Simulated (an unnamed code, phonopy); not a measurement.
# CuI (Marshite): free energy at 300 K against volume, fitted and tested on a withheld row

The database entry behind the starting cell differs from later determinations by our own check (about 0.15 % long (mineral sample)), so it need not match the best structure at ambient conditions.

System: CuI (Marshite), 1 Cu and 1 I in the cell, space group F-43m. From the study “How CuI (Marshite, F-43m) expands on warming”.

Method: DFT RPBE, scalar-relativistic, plane waves, PAW (unnamed code).

Results; the value marked ? is withheld:

```csv
volume (Å³/atom),free energy at 300 K (meV/atom)
29.72,5.11
30.169,3.55
30.687,?
31.182,3.75
31.685,5.42
```

**Question.** Fit the rows given and predict the free energy at 300 K at volume = 30.687 Å³/atom.

**Law.** Energy against volume follows the Birch–Murnaghan form, which is a polynomial in the Eulerian strain: second order (which fixes B′ at 4), a parabola in t = (V/30.687)^(−2/3) − 1. In symbols, E = c0 + c1 t + c2 t², with free energy at 300 K in meV/atom.

**Fit.** Least squares on 4 rows gives c0 = 3.0683, c1 = -10.2327 and c2 = 4826.31.

```csv
volume (Å³/atom),t,computed,fit,computed − fit
29.72,0.021575,5.11,5.094,0.016
30.169,0.011414,3.55,3.580,-0.030
31.182,-0.010611,3.75,3.720,0.030
31.685,-0.02111,5.42,5.435,-0.015
```

The slope vanishes at t = 0.00106, so the minimum lies at V = 30.687 × (1 + t)^(−3/2) = 30.64 Å³/atom. There B = V d²E/dV² = (4/9)(1 + t)² (d²E/dt²) / V = 22.5 GPa.

**Prediction.** At volume = 30.687 Å³/atom, t = 0, so the law predicts 3.068 meV/atom. The computed value is 3.06 meV/atom, 0.008 below the prediction. The row lies between fitted rows, so this is an interpolation.

Measured cost of this study's runs, whether or not they are used above (unnamed code, CuI, 2 atoms), all on 4 threads of Arm Neoverse V2, shared host:

| run | level | k-mesh | cutoff | q-mesh | runs | wall time |
| --- | --- | --- | --- | --- | --- | --- |
| SCF | RPBE, spin-polarised | 6×6×6 | 420 eV | – | 1 | 2 s |
| cell relaxation | RPBE | 8×8×8 | 420 eV | – | 2 | 2.8 to 3.8 s each |
| DFPT phonons and thermal expansion | RPBE | 8×8×8 | 487.2 eV | 2×2×2 | 1 | 4.8 min |

[Logs are printed without paths, hosts, clocks, repeated set-up lines and the standing remarks that a program may print on its own settings, such as how far it seeks lower states.]

[Hosts, paths, dates, database ids (printed as entryN), source tags and the programs' standing remarks are cut or masked in the printed files.]

[A step with changed settings may run another functional than the one named; its input shows which.]
